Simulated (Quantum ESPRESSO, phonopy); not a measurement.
## HfN: pressure against volume, fitted and tested on a withheld row

The database entry behind the starting cell differs from later determinations by our own check (about 0.3 % short), so it need not match the best structure at ambient conditions.

System: HfN, 1 Hf and 1 N in the cell, space group Fm-3m. From the study “Grüneisen parameters and expansion of HfN (Fm-3m)”.

Method: DFT PBEsol, scalar-relativistic, plane waves, GBRV ultrasoft pseudopotentials (Quantum ESPRESSO 7.5). Settings shared by all rows: cutoff 45 Ry. The q-mesh is coarse, and the expansion can converge slowly with it. The cell has an odd number of electrons and the run has no spin polarisation, so it is forced to be a metal; the real compound may order or distort. The printed pressures lie 0.30 GPa below −dE/dV of the same runs on average, in a series that spans 22 GPa: energy and stress disagree, as they do when the basis is incomplete, so the pressures are not converged.

Computed values, one withheld:

| volume (Å³/atom) | pressure (GPa) |
| --- | --- |
| 11.026 | ? |
| 11.197 | 4.51 |
| 11.367 | -0.02 |
| 11.537 | -4.20 |
| 11.708 | -8.06 |
| 11.935 | -12.76 |

Q: Choose a law, fit it, and give the withheld pressure (volume = 11.026 Å³/atom).

**Law.** The bulk modulus is B = −dP/d ln V, and it changes with volume, so the pressure is fitted as a parabola in u = ln(V/11.537). In symbols, P = c0 + c1 u + c2 u², with pressure in GPa.

**Fit.** Least squares on 5 rows gives c0 = -4.1927, c1 = -272.784 and c2 = 600.142.

| volume (Å³/atom) | u | computed | fit | computed − fit |
| --- | --- | --- | --- | --- |
| 11.197 | -0.029913 | 4.51 | 4.504 | 0.006 |
| 11.367 | -0.014845 | -0.02 | -0.011 | -0.009 |
| 11.537 | 0 | -4.20 | -4.193 | -0.007 |
| 11.708 | 0.014713 | -8.06 | -8.076 | 0.016 |
| 11.935 | 0.033916 | -12.76 | -12.754 | -0.006 |

At V = 11.537, where u = 0, the slope gives B = −dP/d ln V = 273 GPa. The fit crosses zero pressure at u = -0.0149, V = 11.37 Å³/atom.

**Prediction.** At volume = 11.026 Å³/atom, u = -0.045303, so the law predicts 9.397 GPa. The computed value is 9.42 GPa, 0.023 above the prediction (0.2 % of it). The row lies beyond the fitted rows, so this is an extrapolation. The miss is 2.4 times the rms residual of the fit, 0.010.

Wall times in the study that this comes from, which may hold more runs than are used here (Quantum ESPRESSO's pw.x, PBEsol, HfN, cutoff 45 Ry), on shared hosts:

| run | atoms | k-mesh | supercell | hardware | runs | wall time |
| --- | --- | --- | --- | --- | --- | --- |
| SCF | 2 | 8×8×8 | – | 8 MPI ranks of Arm Neoverse V1 | 1 | 1.9 s |
| cell relaxation | 2 | 14×14×14 | – | 8 MPI ranks of Arm Neoverse V1 | 1 | 14 s |
| SCF | 2 | 14×14×14 | – | 8 MPI ranks of Arm Neoverse V1 | 6 | 3.7 to 4.7 s each |
| SCF | 16 in the unit cell | 6×6×6 | 2×2×2 | 4 MPI ranks of Arm Neoverse V1 | 7 | 6.4 to 7.4 min each |

[Hosts, paths, dates, database ids (printed as entryN), source tags and the programs' standing remarks are cut or masked in the printed files.]

[A step with changed settings may run another functional than the one named; its input shows which.]
